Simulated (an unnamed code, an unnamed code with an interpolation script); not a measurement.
**KSnSb (P6_3mc): quasiparticle bands by Wannier interpolation**

Aim: the G0W0 bands of KSnSb (P6_3mc) along the symmetry lines, with the gap off the mesh.

Program: the unnamed code. Level of theory: LDA, Wannier functions and G0W0, plane waves, PAW. Results are calculated unless marked as measured.

Most raw output is cut from this account.

### 1. The starting structure

It takes space group P6_3mc (No. 186, hexagonal). Conventional cell: a = 4.350 Å, b = 4.350 Å, c = 13.141 Å, α = 90.00°, β = 90.00°, γ = 120.00°. Nearest to K lie 3 Sb at 3.55 Å and 3 Sn at 3.65 Å. Nearest to Sn lie 3 Sb at 2.88 Å and 3 K at 3.65 Å. Nearest to Sb lie 3 Sn at 2.88 Å and 3 K at 3.55 Å. Farther neighbours are not listed.

The cell and positions come from the Crystallography Open Database and are kept as given unless a step says otherwise. Spin-orbit coupling is left out unless a step names it.

### 2. LDA bands

Levels along a band path, at the cheap level, show where the edges lie and whether the meshes to come will hold them.

This step: DFT, LDA, plane waves, PAW; PAW set soft_1.

input.yaml reads:

```yaml
crystal:
  lattice:
    - [4.35, 0.0, 0.0]
    - [-2.175, 3.7672105065, 0.0]
    - [0.0, 0.0, 13.141]
  atoms:
    - { symbol: K, position: [0.3333333333, 0.6666666667, 0.7018] }
    - { symbol: K, position: [0.6666666667, 0.3333333333, 0.2018] }
    - { symbol: Sn, position: [0.0, 0.0, 0.0] }
    - { symbol: Sn, position: [0.0, 0.0, 0.5] }
    - { symbol: Sb, position: [0.3333333333, 0.6666666667, 0.3923] }
    - { symbol: Sb, position: [0.6666666667, 0.3333333333, 0.8923] }
kpoints:
  mp_grid: { grid: [6, 6, 2] }
  band_path:
    path:
      - [[0.0, 0.0, 0.0], [0.5, 0.0, 0.0], [0.33333333, 0.33333333, 0.0], [0.0, 0.0, 0.0], [0.0, 0.0, 0.5], [0.5, 0.0, 0.5], [0.33333333, 0.33333333, 0.5], [0.0, 0.0, 0.5]]
      - [[0.5, 0.0, 0.5], [0.5, 0.0, 0.0]]
      - [[0.33333333, 0.33333333, 0.5], [0.33333333, 0.33333333, 0.0]]
    npoints: 10
hamiltonian:
  xc: lda
  pseudopotentials: { kind: paw, paw: { folder: soft_1 }, xc_functional: pbe }
scf:
  occupations: { method: fermi_dirac, width: 0.02 }
  n_extra_bands: 114
output:
  eigenvalues: true
  forces: true
  stress: true
  fatbands: true
  write_density: true
  write_potential: true
  elf: true
  volumetric_format: npy
```

Launch:

```bash
$ dft run input.yaml --threads 2 --pin off --max-ram 92160MiB --backend cuda --events-out ev --progress --plain --runs-dir out --devices 1 --max-vram 13GiB
```

The job ended after 29 s (1 × NVIDIA H100 80GB HBM3 (shared by 6 runs) with 2 threads of AMD EPYC 7R13 (Zen 3), shared host; peak memory 1.2 GiB).

This step gave:

* pressure: -1.042 GPa
* filled bands: 38
* gap: 0.2693 eV
* valence top at: k = (0.033, 0.033, 0.000)
* conduction bottom at: Γ
* least direct gap: 0.3576 eV

The gap is indirect, with the least direct gap 0.09 eV higher.

The electronic bands at the labelled points (eV, zero at the top of the highest nominally filled band):

```tsv
point	band 35	band 36	band 37	band 38	band 39	band 40	band 41	band 42
Γ	-0.63	-0.55	-0.55	-0.09	0.27	0.89	2.27	2.27
halfway	-1.42	-1.38	-1.22	-0.55	0.58	1.23	2.19	2.69
M	-1.96	-1.91	-1.60	-1.60	0.70	0.96	1.39	2.03
halfway	-2.43	-2.32	-1.61	-1.57	1.34	1.37	1.99	2.16
K	-2.20	-2.20	-1.80	-1.69	1.11	1.11	2.12	2.64
halfway	-2.14	-2.13	-1.12	-0.61	1.26	1.82	2.19	2.37
Γ	-0.63	-0.55	-0.55	-0.09	0.27	0.89	2.27	2.27
halfway	-0.62	-0.57	-0.57	-0.54	0.56	0.86	2.31	2.31
A	-0.59	-0.59	-0.59	-0.59	0.77	0.77	2.40	2.40
halfway	-1.40	-1.40	-0.84	-0.84	0.83	0.83	2.36	2.36
L	-1.93	-1.93	-1.61	-1.61	0.88	0.88	1.69	1.69
halfway	-2.37	-2.37	-1.60	-1.60	1.38	1.38	2.12	2.12
H	-2.19	-2.19	-1.75	-1.75	1.03	1.03	2.51	2.51
halfway	-2.13	-2.13	-0.82	-0.82	1.43	1.43	2.29	2.29
A	-0.59	-0.59	-0.59	-0.59	0.77	0.77	2.40	2.40
jump to L	-1.93	-1.93	-1.61	-1.61	0.88	0.88	1.69	1.69
halfway	-1.95	-1.92	-1.60	-1.60	0.76	0.95	1.48	1.93
M	-1.96	-1.91	-1.60	-1.60	0.70	0.96	1.39	2.03
jump to H	-2.19	-2.19	-1.75	-1.75	1.03	1.03	2.51	2.51
halfway	-2.19	-2.19	-1.79	-1.71	1.07	1.07	2.23	2.79
K	-2.20	-2.20	-1.80	-1.69	1.11	1.11	2.12	2.64
```

ELF in the ac plane at fractional y = 0.333, with atoms of K and Sb within 0.2 Å of it. It is the smooth field of the valence electrons, not physical close to the nuclei.

Ten even steps from '_' (0.02) to '@' (0.86), each cell a mean:
```
==------==++**++======++****
++==----++**++--::....--==**
++--..::==**==::______..==++
++::__..==****==--::::==++**
::______..++##%%##########**
__________..--##%%@@%%##==..
__..::::______..--====::____
__..::..____________________
____________________________
----------::..__________..::
==++++++++--::__________..--
==========--::__________..--
++++++++++==::..________::--
**######**++--..________::==
**********++--..________::==
**********==::__________..==
--++****==::____......____..
__::--::..__::**%%@@%%##--__
__________::##@@@@%%@@@@%%--
__________::##@@@@%%@@@@%%--
__..--::____::**%%%%%%**--__
--++****==..______....____..
==++++++++--::..______....--
============================
```
Columns run along a (4.4 Å), rows up along c (13.1 Å). Atoms in or near the plane, at fractional coordinates: K at (0.67, 0.20), Sb at (0.67, 0.89).

Electrostatic potential energy in the ac plane at fractional y = 0.333, with atoms of K and Sb within 0.2 Å of it. With pseudopotentials it is smooth inside the atoms' cores, unlike the true potential.

Ten even steps from '_' (-33 eV) to '@' (10 eV), each cell a mean:
```
@@%%%%%%@@@@@@##**++**##%%@@
@@@@@@@@@@%%**::______..++%%
@@@@@@@@@@%%++__________--##
@@@@@@@@@@@@##--..__..::**%%
@@@@@@@@@@@@@@%%######%%@@@@
@@@@@@@@@@@@@@@@@@@@@@@@@@@@
@@@@%%%%@@@@@@@@@@@@@@@@@@@@
@@@@%%%%@@@@@@@@@@@@@@@@@@@@
@@@@@@@@@@@@@@@@@@@@@@@@@@@@
@@@@@@@@@@@@@@@@@@@@@@@@@@@@
@@@@@@@@@@@@@@@@@@@@@@@@@@@@
@@%%%%%%@@@@@@@@@@@@@@@@@@@@
@@%%%%%%@@@@@@@@@@@@@@@@@@@@
@@%%%%%%@@@@@@@@@@@@@@@@@@@@
@@%%%%%%@@@@@@@@@@@@@@@@@@@@
@@@@@@@@@@@@@@@@@@@@@@@@@@@@
@@@@@@@@@@@@@@@@@@%%@@@@@@@@
@@@@@@@@@@@@%%##++==++**%%@@
@@@@@@@@@@%%##::______..**%%
@@@@@@@@@@%%##--______..**%%
@@@@@@@@@@@@%%##++==++##%%@@
@@@@@@@@@@@@@@@@@@@@@@@@@@@@
@@@@@@@@@@@@@@@@@@@@@@@@@@@@
@@%%%%%%@@@@@@@@@@@@@@@@@@@@
```
Columns run along a (4.4 Å; values clipped at the 3rd and 97th percentile), rows up along c (13.1 Å). Atoms in or near the plane, at fractional coordinates: K at (0.67, 0.20), Sb at (0.67, 0.89).

### 3. Wannier functions (Sb:5p Sn:5p) on 12×12×4

Localised functions give a small Hamiltonian that interpolates between mesh points at no cost.

This step: maximally localised Wannier functions, LDA, plane waves, PAW; PAW set soft_1.

input.yaml, the sections that differ from step 2:

```yaml
kpoints:
  mp_grid: { grid: [6, 6, 2] }
scf:
  occupations: { method: fixed }
  n_extra_bands: 114
output:
  wannier:
    kmesh: [12, 12, 4]
    projections: [{ species: Sb, l: p, shell: 5 }, { species: Sn, l: p, shell: 5 }]
    minimise: true
    write_hr: true
    seedname: w
    conv_tol: 1.0e-06
    max_iter: 20000
    stability_check: false
    disentanglement:
      window: [2.74, 11.77]
      frozen_window: [2.74, 8.77]
      conv_tol: 1.0e-08
# crystal, hamiltonian: as in step 2
```

The job ended after 67 s (1 × NVIDIA H100 80GB HBM3 (shared by 6 runs) with 2 threads; peak memory 2.6 GiB; 84 s of CPU time).

Numbers from this step:

| Property | Result |
| --- | --- |
| gauge-invariant spread | 69.54 Å² |
| diagonal spread | 0.4230 Å² |
| off-diagonal spread | 3.994 Å² |
| total spread | 73.95 Å² |
| least projectability | 0.2699 |
| localisation steps | 2280 |
| disentanglement steps | 83 |
| r.m.s. interpolation error | 0.001262 eV |
| r.m.s. error near the gap | 0.001452 eV |

Near the gap the model misses directly solved bands by 1.5 meV r.m.s. and by 12 meV at most in the window tested. This tests the starting bands, not the corrections carried with them.

Wannier functions, by row:

```tsv
function	x (Å)	y (Å)	z (Å)	spread (Å²)	nearest atom	distance (Å)
1	0	2.506	4.894	5.916	Sb5	0.261
2	0	2.522	5.144	5.877	Sb5	0.015
3	0	2.507	5.144	5.889	Sb5	0.012
4	2.175	1.261	11.46	5.916	Sb6	0.261
5	2.175	1.245	11.71	5.877	Sb6	0.015
6	2.175	1.26	11.71	5.889	Sb6	0.012
7	0	-0.149	0.618	6.619	Sn3	0.635
8	0	-0.053	0.218	6.324	Sn3	0.225
9	0	0.204	0.272	6.352	Sn3	0.34
10	0	0.149	7.188	6.619	Sn4	0.635
11	0	0.053	6.789	6.324	Sn4	0.225
12	0	-0.204	6.843	6.352	Sn4	0.34
```

Frozen up to 2.27 eV; above it the model need not follow the bands. The electronic bands at the labelled points (eV, zero at the valence-band top):

```tsv
point	band 35	band 36	band 37	band 38	band 39	band 40	band 41	band 42
Γ	-0.63	-0.55	-0.55	-0.09	0.27	0.89	2.27	2.27
halfway	-1.42	-1.38	-1.22	-0.55	0.58	1.23	2.19	2.75
M	-1.96	-1.91	-1.60	-1.60	0.70	0.96	1.39	2.03
halfway	-2.43	-2.32	-1.61	-1.57	1.34	1.37	1.99	2.16
K	-2.20	-2.20	-1.80	-1.69	1.11	1.11	2.12	2.85
halfway	-2.14	-2.13	-1.12	-0.61	1.26	1.82	2.19	2.41
Γ	-0.63	-0.55	-0.55	-0.09	0.27	0.89	2.27	2.27
halfway	-0.62	-0.57	-0.57	-0.54	0.56	0.86	2.31	2.31
A	-0.59	-0.59	-0.59	-0.59	0.77	0.77	2.40	2.40
halfway	-1.40	-1.40	-0.84	-0.84	0.83	0.83	2.46	2.46
L	-1.93	-1.93	-1.61	-1.61	0.88	0.88	1.69	1.69
halfway	-2.37	-2.37	-1.60	-1.60	1.38	1.38	2.12	2.12
H	-2.19	-2.19	-1.75	-1.75	1.03	1.03	2.57	2.57
halfway	-2.13	-2.13	-0.82	-0.82	1.43	1.43	2.30	2.30
A	-0.59	-0.59	-0.59	-0.59	0.77	0.77	2.40	2.40
jump to L	-1.93	-1.93	-1.61	-1.61	0.88	0.88	1.69	1.69
halfway	-1.95	-1.92	-1.61	-1.60	0.76	0.95	1.48	1.93
M	-1.96	-1.91	-1.60	-1.60	0.70	0.96	1.39	2.03
jump to H	-2.19	-2.19	-1.75	-1.75	1.03	1.03	2.57	2.57
halfway	-2.19	-2.19	-1.79	-1.71	1.07	1.07	2.23	2.92
K	-2.20	-2.20	-1.80	-1.69	1.11	1.11	2.12	2.85
```

The same for Kohn-Sham, solved directly:

```tsv
point	band 35	band 36	band 37	band 38	band 39	band 40	band 41	band 42
Γ	-0.63	-0.55	-0.55	-0.09	0.27	0.89	2.27	2.27
M	-1.96	-1.91	-1.60	-1.60	0.70	0.96	1.39	2.03
K	-2.20	-2.20	-1.80	-1.69	1.11	1.11	2.12	2.64
Γ	-0.63	-0.55	-0.55	-0.09	0.27	0.89	2.27	2.27
A	-0.59	-0.59	-0.59	-0.59	0.77	0.77	2.40	2.40
L	-1.93	-1.93	-1.61	-1.61	0.88	0.88	1.69	1.69
H	-2.19	-2.19	-1.75	-1.75	1.03	1.03	2.51	2.51
A	-0.59	-0.59	-0.59	-0.59	0.77	0.77	2.40	2.40
L	-1.93	-1.93	-1.61	-1.61	0.88	0.88	1.69	1.69
M	-1.96	-1.91	-1.60	-1.60	0.70	0.96	1.39	2.03
H	-2.19	-2.19	-1.75	-1.75	1.03	1.03	2.51	2.51
K	-2.20	-2.20	-1.80	-1.69	1.11	1.11	2.12	2.64
```

### 4. G0W0 at every point of the mesh: 6×6×2 mesh, 724 empty bands, screening to 130 eV, PAW set soft_1 files

G0W0 replaces the xc potential by the self-energy, built once from these orbitals. Only a window of levels is corrected, while the sums run over the empty bands that the input names.

This step: G0W0 on LDA, plane waves, PAW; PAW set soft_1.

input.yaml, the sections that differ from step 3:

```yaml
scf:
  occupations: { method: fixed }
gw:
  n_empty_bands: 724
  ecut_chi: 130.0
  qp_bands: [v6, c4]
  screening: { model: contour_deformation }
# crystal, kpoints, hamiltonian: as in step 3
# output: removed
```

Run time: 2.3 min. Hardware: 1 × NVIDIA H100 80GB HBM3 (shared by 6 runs) with 2 threads; peak memory 2.4 GiB; 3.3 min of CPU time.

This step gave:

* bands summed: 762
* RPA ε∞ on this mesh (eigenvalues): 18.10, 18.10, 27.50
* plane waves in the screening matrix: 715
* q-points in the mesh: 72
* G0W0 gap on the mesh: 0.5441 eV
* k of the valence top: 0, 0, 0
* k of the conduction bottom: 0, 0, 0
* starting gap on the mesh: 0.3576 eV
* Z at the valence top: 0.7249
* Z at the conduction bottom: 0.7309
* least direct G0W0 gap on the computed points: 0.5441 eV

The gap on the mesh goes from 0.36 eV to 0.54 eV, a correction of +0.19 eV. Between the two edge states, bare exchange in place of the xc potential would open the gap by 2.54 eV, and correlation takes back 2.36 eV. The start differs from the 0.27 eV found before because this mesh misses an edge.

### 5. Interpolating the corrections

A script adds the corrections, carried to the Wannier functions and back, to the LDA levels, along the path and on a 13×13×4 mesh.

- G0W0 gap over the zone: 0.464 eV
- conduction bottom at: Γ
- starting gap over the zone: 0.269 eV
- least direct G0W0 gap: 0.5440 eV
- G0W0 gap on the mesh: 0.5441 eV
- valence width, start: 3.611 eV
- valence width, G0W0: 3.800 eV
- gap by a rigid shift: 0.4555 eV

Levels solved directly plus the interpolated quasiparticle correction. Limits: finite bands, cutoff and mesh; no spin-orbit coupling. The quasiparticle bands at the labelled points (eV, zero at the valence-band top of each set):

```tsv
point	band 35	band 36	band 37	band 38	band 39	band 40
Γ	-0.77	-0.70	-0.70	-0.08	0.46	1.27
halfway	-1.59	-1.56	-1.40	-0.74	0.88	1.51
M	-2.14	-2.10	-1.80	-1.79	0.95	1.26
halfway	-2.63	-2.54	-1.81	-1.77	1.61	1.63
K	-2.40	-2.40	-2.02	-1.89	1.37	1.37
halfway	-2.32	-2.30	-1.31	-0.79	1.54	2.14
Γ	-0.77	-0.70	-0.70	-0.08	0.46	1.27
halfway	-0.76	-0.71	-0.71	-0.59	0.82	1.24
A	-0.73	-0.73	-0.73	-0.73	1.11	1.11
halfway	-1.57	-1.57	-1.02	-1.02	1.11	1.11
L	-2.12	-2.12	-1.81	-1.81	1.15	1.15
halfway	-2.57	-2.57	-1.80	-1.80	1.65	1.65
H	-2.40	-2.40	-1.95	-1.95	1.27	1.27
halfway	-2.31	-2.31	-1.01	-1.01	1.72	1.72
A	-0.73	-0.73	-0.73	-0.73	1.11	1.11
jump to L	-2.12	-2.12	-1.81	-1.81	1.15	1.15
halfway	-2.14	-2.11	-1.80	-1.80	1.01	1.24
M	-2.14	-2.10	-1.80	-1.79	0.95	1.26
jump to H	-2.40	-2.40	-1.95	-1.95	1.27	1.27
halfway	-2.40	-2.40	-2.00	-1.91	1.32	1.32
K	-2.40	-2.40	-2.02	-1.89	1.37	1.37
```

The same for LDA:

```tsv
point	band 35	band 36	band 37	band 38	band 39	band 40
Γ	-0.63	-0.55	-0.55	-0.09	0.27	0.89
M	-1.96	-1.91	-1.60	-1.60	0.70	0.96
K	-2.20	-2.20	-1.80	-1.69	1.11	1.11
Γ	-0.63	-0.55	-0.55	-0.09	0.27	0.89
A	-0.59	-0.59	-0.59	-0.59	0.77	0.77
L	-1.93	-1.93	-1.61	-1.61	0.88	0.88
H	-2.19	-2.19	-1.75	-1.75	1.03	1.03
A	-0.59	-0.59	-0.59	-0.59	0.77	0.77
L	-1.93	-1.93	-1.61	-1.61	0.88	0.88
M	-1.96	-1.91	-1.60	-1.60	0.70	0.96
H	-2.19	-2.19	-1.75	-1.75	1.03	1.03
K	-2.20	-2.20	-1.80	-1.69	1.11	1.11
```

Minima of the lowest conduction band, from levels solved directly at the displaced points, plus the interpolated correction; masses are left empty at degenerate points, on flat bands and where the interpolated correction rules the curvature; G0W0 masses are rough. Conduction valleys, by row:

```tsv
point	k (reciprocal lattice)	valleys in the zone	G0W0 level above the valence top (eV)	LDA level above the valence top (eV)	G0W0 principal masses (m_e)	LDA principal masses (m_e)
Γ	0.000 0.000 0.000	1	0.464	0.269	0.076 0.105 0.105	0.082 0.092 0.092
-	0.339 -0.001 0.000	6	0.592	0.319	0.153 0.294 0.482	0.145 0.296 0.443
H	0.333 0.333 -0.500	2	1.273	1.026	-	-
```

[end of part 1 of 2]

[Paths, hosts, dates, memory and timing lines, banners, echoed tables and standing remarks are left out of the program output.]

[Logs are printed without paths, hosts, clocks, repeated set-up lines and the standing remarks that a program may print on its own settings, such as how far it seeks lower states.]

[Runs of the session that timed out or met a known fault of the program may be left out.]

[Hosts, paths, dates, database ids (printed as entryN), source tags and the programs' standing remarks are cut or masked in the printed files.]
